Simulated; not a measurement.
# MgPd (Pm-3m): vibrational entropy S against temperature, fitted and tested on a withheld row

System: MgPd (Pm-3m), 1 Mg and 1 Pd in the cell. Cell as run: a = 3.142, b = 3.142, c = 3.142 Å, angles 90.0, 90.0, 90.0°, 2 atoms. From the study “MgPd (Pm-3m): from the cell to its phonons”.

Method: DFT PBEsol, scalar-relativistic, plane waves, PAW. Settings shared by all rows: cutoff 420 eV, 16×16×16 k-mesh, 4×4×4 q-mesh, Methfessel-Paxton occupations, smearing width 0.2 eV. The program's warnings: eigensolver not converged. A phonon run warned that its eigensolver left some bands unconverged in a pass. These are harmonic frequencies at zero temperature: anharmonic shifts, linewidths and thermal expansion are left out.

Harmonic thermodynamic functions per atom, from the density of states. Interpolated from a 4×4×4 q mesh.

Computed values, one withheld:

| temperature (K) | vibrational entropy S (J/mol-atom/K) |
| --- | --- |
| 0 | 0.00 |
| 50 | 3.30 |
| 100 | 10.68 |
| 200 | 23.31 |
| 300 | 32.33 |
| 400 | 39.10 |
| 500 | 44.47 |
| 600 | 48.91 |
| 700 | ? |
| 800 | 55.98 |
| 900 | 58.89 |
| 1000 | 61.50 |

Q: Fit the rows given and predict the vibrational entropy S at temperature = 700 K.

**Law.** At high temperature the harmonic entropy is S = 3R [ln(T/θ₀) + 1] + b/T², with kθ₀ the geometric mean of ħω, so S − 3R ln T is a straight line in 1/T² (3R = 24.943 J/(mol K), T in K). Only rows from 300 K up are used. In symbols, S − 3R ln T = c0 + c1 (10⁴/T²), with vibrational entropy S in J/mol-atom/K.

**Fit.** Least squares on 7 rows: the means are 0.0399084 for 10⁴/T² and -110.547 for S − 3R ln T; the sums about the means are Sxx = 0.00797109 and Sxy = 0.0681774. So c1 = Sxy/Sxx = 8.5531 and c0 = -110.547 − c1 × 0.0399084 = -110.888.

```
temperature (K)    10⁴/T²  S − 3R ln T  computed     fit  computed − fit
            300   0.11111    -109.9417     32.33  32.334          -0.004
            400    0.0625    -110.3475     39.10  39.094           0.006
            500      0.04    -110.5435     44.47  44.468           0.002
            600  0.027778    -110.6512     48.91  48.911          -0.001
            800  0.015625    -110.7569     55.98  55.983          -0.003
            900  0.012346    -110.7849     58.89  58.892          -0.002
           1000      0.01    -110.8029     61.50  61.500           0.000
```

The intercept is 3R (1 − ln θ₀), so θ₀ = exp(1 − c0/3R) = 232 K, or 161 cm⁻¹.

**Prediction.** At temperature = 700 K, 10⁴/T² = 0.020408, the fit gives S − 3R ln T = -110.7134, so the law predicts 52.693 J/mol-atom/K. The computed value is 52.69 J/mol-atom/K, within one unit of its last digit of the prediction. The row lies between fitted rows, so this is an interpolation.

Measured cost: 15 min on 4 threads of Arm Neoverse N1, shared host (DFPT phonons, PBEsol, MgPd, 2 atoms, k-mesh 16×16×16, cutoff 420 eV, q-mesh 4×4×4).

[Logs are printed without paths, hosts, clocks, repeated set-up lines and the standing remarks that a program may print on its own settings, such as how far it seeks lower states.]

[Hosts, paths, dates, database ids (printed as entryN), source tags and the programs' standing remarks are cut or masked in the printed files.]
